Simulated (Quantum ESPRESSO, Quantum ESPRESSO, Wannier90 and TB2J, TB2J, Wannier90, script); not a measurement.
# TB2J couplings of HfCo against self-consistent energies

Aim: exchange couplings of HfCo from a Wannier model, and a test of them on the energies of other orders.

Program: Quantum ESPRESSO, Wannier90 and TB2J. Level of theory: PBE, plane waves, collinear spins. Results are calculated unless marked as measured.

## 1. Set-up

The structure is cubic, space group Pm-3m (No. 221). The conventional cell has a = 3.164 Å, b = 3.164 Å, c = 3.164 Å, α = 90.00°, β = 90.00°, γ = 90.00°. Nearest to Hf lie 8 Co at 2.74 Å. Nearest to Co lie 8 Hf at 2.74 Å. Farther neighbours are not listed.

Coordinates:

```cif
data_structure
_symmetry_space_group_name_H-M 'P 1'
_symmetry_Int_Tables_number 1
_cell_length_a 3.1640
_cell_length_b 3.1640
_cell_length_c 3.1640
_cell_angle_alpha 90.000
_cell_angle_beta 90.000
_cell_angle_gamma 90.000
_cell_volume 31.67
loop_
_atom_site_label
_atom_site_type_symbol
_atom_site_fract_x
_atom_site_fract_y
_atom_site_fract_z
_atom_site_occupancy
Hf1 Hf 0.50000 0.50000 0.50000 1
Co2 Co 0.00000 0.00000 0.00000 1
```

The cell is taken from the Crystallography Open Database. 

## 2. Self-consistent run

Isotropic couplings come from the two spin channels of a collinear state, so this run has no spin–orbit coupling. It also sets the energy scale for the windows.

Starting order: parallel moments.

scf.in

```
&control
  calculation = 'scf', prefix = 'w', outdir = './tmp', pseudo_dir = './pseudo'
/
&system
  ibrav = 0, nat = 2, ntyp = 2
  ecutwfc = 82
  occupations = 'smearing', smearing = 'fd', degauss = 0.003675
  nbnd = 29
  nspin = 2
  starting_magnetization(2) = 0.176
/
&electrons
  conv_thr = 1e-09, mixing_beta = 0.1, mixing_mode = 'TF', electron_maxstep = 100
/
CELL_PARAMETERS angstrom
 3.16400000 0.00000000 0.00000000
 0.00000000 3.16400000 0.00000000
 0.00000000 0.00000000 3.16400000
ATOMIC_SPECIES
 Hf 1.0 Hf.upf
 Co 1.0 Co.upf
ATOMIC_POSITIONS crystal
 Hf 0.50000000 0.50000000 0.50000000
 Co 0.00000000 0.00000000 0.00000000
K_POINTS automatic
 7 7 7 0 0 0
```

Launch:

```
$ OMP_NUM_THREADS=1 mpirun -n 4 pw.x -nk 4 -in scf.in > scf.out
```

Numbers of over 12 decimals in the logs are rounded to 6 here.

What it wrote:

```text
[excerpt: banner, timings and solver notes left out]
Program PWSCF v.7.5 starts
     bravais-lattice index     =            0
     lattice parameter (alat)  =       5.9791  a.u.
     unit-cell volume          =     213.7500 (a.u.)^3
     number of atoms/cell      =            2
     number of atomic types    =            2
     number of electrons       =        29.00
     number of Kohn-Sham states=           29
     kinetic-energy cutoff     =      82.0000  Ry
     charge density cutoff     =     328.0000  Ry
     scf convergence threshold =      1.0E-09
     mixing beta               =       0.1000
     number of iterations used =            8  TF        mixing
     Exchange-correlation= PBE
                           (   1   4   3   4   0   0   0)
     celldm(1)=   5.979093  celldm(2)=   0.000000  celldm(3)=   0.000000
     celldm(4)=   0.000000  celldm(5)=   0.000000  celldm(6)=   0.000000
     crystal axes: (cart. coord. in units of alat)
               a(1) = (   1.000000   0.000000   0.000000 )
               a(2) = (   0.000000   1.000000   0.000000 )
               a(3) = (   0.000000   0.000000   1.000000 )
     reciprocal axes: (cart. coord. in units 2 pi/alat)
               b(1) = (  1.000000  0.000000  0.000000 )
               b(2) = (  0.000000  1.000000  0.000000 )
               b(3) = (  0.000000  0.000000  1.000000 )
     PseudoPot. # 1 for Hf read from file:
     ./pseudo/Hf.upf
     Pseudo is Norm-conserving + core correction, Zval = 12.0
     Generated using ONCVPSP code by D. R. Hamann
     PseudoPot. # 2 for Co read from file:
     ./pseudo/Co.upf
     Pseudo is Norm-conserving + core correction, Zval = 17.0
     Generated using ONCVPSP code by D. R. Hamann
     atomic species   valence    mass     pseudopotential
     Hf               12.00     1.00000     Hf( 1.00)
     Co               17.00     1.00000     Co( 1.00)
     Starting magnetic structure
     atomic species   magnetization
     Hf              0.000
     Co              0.176
     48 Sym. Ops., with inversion, found
   Cartesian axes
     site n.     atom                  positions (alat units)
         1        Hf     tau(   1) = (   0.5000000   0.5000000   0.5000000  )
         2        Co     tau(   2) = (   0.0000000   0.0000000   0.0000000  )
     number of k points=    20  Fermi-Dirac smearing, width (Ry)=  0.0037
[... cut ...]
          k = 0.2857 0.2857 0.2857 (  2683 PWs)   bands (ev):
   -77.5246 -44.8448 -40.7691 -40.7691 -40.7684 -13.5885 -13.5749 -13.5749
    12.8591  14.6972  14.9836  14.9836  15.2057  15.2057  18.0085  18.0085
    19.9449  19.9449  20.0032  26.4897  27.3755  27.3755  29.6918  32.2216
    32.2216  37.6021  37.6021  37.7744  37.9635
          k = 0.2857 0.2857 0.4286 (  2686 PWs)   bands (ev):
   -77.5244 -44.8375 -40.7726 -40.7689 -40.7687 -13.7245 -13.5644 -13.5605
    13.5239  14.3523  14.8237  15.1499  15.1811  15.5003  17.3313  17.7237
    19.7771  20.8339  21.8376  25.1382  25.8032  28.9144  29.2364  30.7985
    32.3140  35.7184  38.3021  38.8812  39.8228
          k = 0.2857 0.4286 0.4286 (  2666 PWs)   bands (ev):
   -77.5241 -44.8301 -40.7725 -40.7722 -40.7682 -13.7067 -13.7050 -13.5470
    13.6143  14.4883  14.7835  14.8545  15.5514  15.7455  17.1934  17.3484
    20.3437  22.2966  22.5966  24.3330  25.1190  26.9177  30.1890  31.2827
    31.3496  33.4201  40.0824  40.3372  41.3171
          k = 0.4286 0.4286 0.4286 (  2665 PWs)   bands (ev):
   -77.5239 -44.8230 -40.7721 -40.7719 -40.7719 -13.6908 -13.6896 -13.6896
    14.2876  14.6432  14.6432  15.1352  15.2431  15.2431  17.1255  17.1255
    22.5418  22.5646  22.5646  23.5670  26.1272  26.1272  28.8057  30.9949
    30.9949  31.7496  42.0813  42.0813  42.3978
     the Fermi energy is    17.1492 ev
!    total energy              =    -418.95656453 Ry
     estimated scf accuracy    <          8.3E-11 Ry
     smearing contrib. (-TS)   =      -0.00122936 Ry
     internal energy E=F+TS    =    -418.95533518 Ry
     The total energy is F=E-TS. E is the sum of the following terms:
     one-electron contribution =    -180.34131148 Ry
     hartree contribution      =     106.18377880 Ry
     xc contribution           =     -84.60121999 Ry
     ewald contribution        =    -260.19658251 Ry
     total magnetization       =     0.80 Bohr mag/cell
     absolute magnetization    =     1.07 Bohr mag/cell
     convergence has been achieved in  18 iterations
     XML data file, charge density, pseudopotentials, collected wavefunctions
     Called by init_run:
     Called by electrons:
     Called by c_bands:
     Called by *egterg:
     Called by h_psi:
                                        0.00s GPU  (     578 calls)
     General routines
     Parallel routines
=------------------------------------------------------------------------------=
   JOB DONE.
=------------------------------------------------------------------------------=
=------------------------------------------------------------------------------=
   JOB DONE.
=------------------------------------------------------------------------------=
```

Wall time 15 s (4 MPI ranks of Arm Neoverse V2, shared host).

This step gave:

```yaml
fermi_energy: 17.15 eV
magnetization: 0.8 μB
absolute_magnetization: 1.07 μB
```

Spin moment in the sphere by atom:

```
atom  spin moment in the sphere (μB)
 Hf1                          -0.050
 Co2                           0.936
```

The run ends ferromagnetic, in the typed pattern.

## 3. States on the Wannier mesh

This interface needs every point of a uniform mesh, without symmetry, and many empty states for the outer window.

nscf.in

```
&control
  calculation = 'nscf', prefix = 'w', outdir = './tmp', pseudo_dir = './pseudo', verbosity = 'low'
/
&system
  ibrav = 0, nat = 2, ntyp = 2
  ecutwfc = 82
  occupations = 'smearing', smearing = 'fd', degauss = 0.003675
  nbnd = 46
  nspin = 2
  starting_magnetization(2) = 0.176
  nosym = .true., noinv = .true.
/
&electrons
  conv_thr = 1e-09, mixing_beta = 0.1, mixing_mode = 'TF', electron_maxstep = 100, diago_full_acc = .true.
/
CELL_PARAMETERS angstrom
 3.16400000 0.00000000 0.00000000
 0.00000000 3.16400000 0.00000000
 0.00000000 0.00000000 3.16400000
ATOMIC_SPECIES
 Hf 1.0 Hf.upf
 Co 1.0 Co.upf
ATOMIC_POSITIONS crystal
 Hf 0.50000000 0.50000000 0.50000000
 Co 0.00000000 0.00000000 0.00000000
K_POINTS crystal
64
 0.0000000000 0.0000000000 0.0000000000 0.01562500
 0.0000000000 0.0000000000 0.2500000000 0.01562500
 0.0000000000 0.0000000000 0.5000000000 0.01562500
 ... (the rest of the uniform mesh)
```

Launch:

```
$ OMP_NUM_THREADS=1 mpirun -n 4 pw.x -nk 4 -in nscf.in > nscf.out
```

What it wrote:

```text
[excerpt: banner, timings and solver notes left out]
[banner, memory and clock lines left out]
     bravais-lattice index     =            0
     lattice parameter (alat)  =       5.9791  a.u.
     unit-cell volume          =     213.7500 (a.u.)^3
     number of atoms/cell      =            2
     number of atomic types    =            2
     number of electrons       =        29.00
     number of Kohn-Sham states=           46
     kinetic-energy cutoff     =      82.0000  Ry
     charge density cutoff     =     328.0000  Ry
[...]
new r_m :   0.3572 (alat units)  2.1359 (a.u.) for type    2
     The potential is recalculated from file :
     ./tmp/w.save/charge-density
     Starting wfcs are   20 randomized atomic wfcs +   26 random wfcs
     Band Structure Calculation
     End of band structure calculation
     Number of k-points >= 100: set verbosity='high' to print the bands.
     the Fermi energy is    17.1501 ev
     (compare with:    17.1492 eV, computed in scf)
     XML data file, pseudopotentials, collected wavefunctions
                                        0.00s GPU  (    1170 calls)
                                        0.00s GPU  (    1170 calls)
```

The job ended after 35 s (4 MPI ranks).

## 4. The interface to Wannier90, spin up

Overlaps and projections are written for Wannier90; the same call with spin_component = 'down' serves the other channel.

pw2wan.in

```
&inputpp
  outdir = './tmp', prefix = 'w', seedname = 'w_up'
  write_mmn = .true., write_amn = .true., spin_component = 'up'
/
```

Launch:

```
$ OMP_NUM_THREADS=1 mpirun -n 4 pw2wannier90.x -in pw2wan.in > pw2wannier90_up.out
```

What it wrote:

```text
[excerpt: banner, timings and solver notes left out]
[banner, memory and clock lines left out]
     Reading nscf_save data
     ./tmp/w.save/
     IMPORTANT: XC functional enforced from input :
     Exchange-correlation= PBE
                           (   1   4   3   4   0   0   0)
     Any further DFT definition will be discarded
     Please, verify this is what you really want
     Reading collected, re-writing distributed wavefunctions
      Spin CASE ( up )
  Wannier mode is: standalone
  -----------------
  *** Reading nnkp
  -----------------
[...]
[... cut ...]
    0.000000    0.000000    0.000000  2  4  1    1.000000
    0.000000    0.000000    0.000000  2  5  1    1.000000
  Reading data about k-point neighbours
  All neighbours are found
  Opening pp-files
  *** Compute  A projections
  Number of local k points =      128
  AMN calculated
  ---------------
  *** Compute  M
  ---------------
  Number of local k points =      128
  MMN calculated
  *** Orbital terms are not computed
  *** SHC terms are not computed
  ----------------
  *** Write bands
  ----------------
  *** Plot info is not printed
  *** Parity info is not printed
  ------------
  *** Stop pp
  ------------
     Internal routines:
     Internal routines:
```

Elapsed: 9 s, on 4 MPI ranks.

## 5. Wannier90, spin up

The subspace is chosen for smoothness across the zone with the frozen states kept; with no localisation steps the functions are the projections of the trial orbitals on that subspace.

w_up.win

```
num_wann = 18
num_bands = 38
exclude_bands = 1-8
dis_win_max = 60.48
dis_froz_max = 20.15
dis_num_iter = 200
dis_conv_tol = 1e-7
dis_mix_ratio = 0.8
num_iter = 0
conv_tol = 1e-6
conv_window = 4
num_print_cycles = 50
guiding_centres = true
write_hr = true
write_xyz = true
begin projections
f=0.500000,0.500000,0.500000:s;p;d
f=0.000000,0.000000,0.000000:s;p;d
end projections
begin unit_cell_cart
ang
 3.16400000 0.00000000 0.00000000
 0.00000000 3.16400000 0.00000000
 0.00000000 0.00000000 3.16400000
end unit_cell_cart
begin atoms_frac
Hf 0.50000000 0.50000000 0.50000000
Co 0.00000000 0.00000000 0.00000000
end atoms_frac
mp_grid = 4 4 4
begin kpoints
 0.0000000000 0.0000000000 0.0000000000
 0.0000000000 0.0000000000 0.2500000000
 0.0000000000 0.0000000000 0.5000000000
 ... (the rest of the uniform mesh)
end kpoints
```

Launch:

```
$ OMP_NUM_THREADS=1 mpirun -n 4 wannier90.x w_up > wannier90_up.out
```

What it wrote:

```text
[excerpt: banners, tables of k-points and intermediate centres left out]
                                    SYSTEM
                                    ------
                              Lattice Vectors (Ang)
                    a_1     3.164000   0.000000   0.000000
                    a_2     0.000000   3.164000   0.000000
                    a_3     0.000000   0.000000   3.164000
                   Unit Cell Volume:      31.67447  (Ang^3)
                        Reciprocal-Space Vectors (Ang^-1)
                    b_1     1.985836   0.000000   0.000000
[...]
 All done: wannier90 exiting
```

Numbers from this step:

- gauge-invariant spread: 14.05 Å²
- diagonal spread: 0 Å²
- off-diagonal spread: 10.70 Å²
- total spread: 24.75 Å²

Interpolated by postw90 (geninterp) along a path through the zone, the model misses the run's bands near the Fermi energy by 22 meV r.m.s. (97 meV at most).

## 6. Wannier90, spin down

w_dn.win is the same file as w_up.win; the overlaps are those of the other spin channel.

Launch:

```
$ OMP_NUM_THREADS=1 mpirun -n 4 wannier90.x w_dn > wannier90_dn.out
```

What it wrote:

```text
[excerpt: banners, tables of k-points and intermediate centres left out]
                                    SYSTEM
                                    ------
                              Lattice Vectors (Ang)
                    a_1     3.164000   0.000000   0.000000
                    a_2     0.000000   3.164000   0.000000
                    a_3     0.000000   0.000000   3.164000
                   Unit Cell Volume:      31.67447  (Ang^3)
                        Reciprocal-Space Vectors (Ang^-1)
                    b_1     1.985836   0.000000   0.000000
[...]
 All done: wannier90 exiting
```

Numbers from this step:

```
gauge-invariant spread : 14.11 Å²
diagonal spread        : 0 Å²
off-diagonal spread    : 10.74 Å²
total spread           : 24.85 Å²
```

Interpolated by postw90 (geninterp) along a path through the zone, the model misses the run's bands near the Fermi energy by 15 meV r.m.s. (90 meV at most).

## 7. Couplings by TB2J, mesh 7×7×7

TB2J builds Green's functions from the two spin models and rotates the on-site exchange splitting of each magnetic atom.

Launch:

```
$ OMP_NUM_THREADS=1 wann2J.py --posfile POSCAR --efermi 17.1492 --kmesh 7 7 7 --elements Co --prefix_up w_up --prefix_down w_dn --emin -9.5 --nz 60 --rcut 8 --np 1 --output_path TB2J_results > tb2j.out
```

What it wrote:

```text
TB2J version 0.9.22
Copyright (C) 2018-2026  TB2J group.
This software is distributed with the 2-Clause BSD License, without any warranty. For more details, see the LICENSE file delivered with this software.
Reading atomic structure from file ./POSCAR.
Reading Wannier90 hamiltonian: spin up.
Reading Wannier90 hamiltonian: spin down.
Starting to calculate exchange.
Using CPU for calculation.
starting to prepare eigenvalues and eigenvectors for 343 k-points...
Finished preparing eigenvalues and eigenvectors.
starting to prepare eigenvalues and eigenvectors for 343 k-points...
Finished preparing eigenvalues and eigenvectors.
A gap is found at -10.372614, set emin to it.
Green's function Calculation started.
All calculation finished. The results are in TB2J_results directory.
```

The first shells (meV; mean, least and largest); the sums below use all pairs:

```
 pair  distance (Å)  pairs    mean   least  largest
Co-Co         3.164      6    1.91    1.91     1.91
Co-Co         4.475     12   0.517   0.505    0.529
Co-Co         5.480      8  0.0754  0.0455   0.0853
Co-Co         6.328      6  0.0433  0.0433   0.0433
Co-Co         7.075     24   0.183   0.175    0.190
```

A run on the coarser mesh 5×5×5 gave 4.06 meV for the first shell, so the couplings aren't converged in the mesh.

[end of part 1 of 2]

[Logs and program files are shortened in this print: banners, set-up blocks, solver, clock and traceback lines can be left out without a mark of their own.]

[Logs are printed without paths, hosts, clocks, repeated set-up lines and the standing remarks that a program may print on its own settings, such as how far it seeks lower states.]

[Hosts, paths, dates, database ids (printed as entryN), source tags and the programs' standing remarks are cut or masked in the printed files.]

[Where a cell is said to come from a database of computed structures, the database is the Materials Project.]

[Lattice constants of own cells that a recipe calls measured were typed without a cited source.]
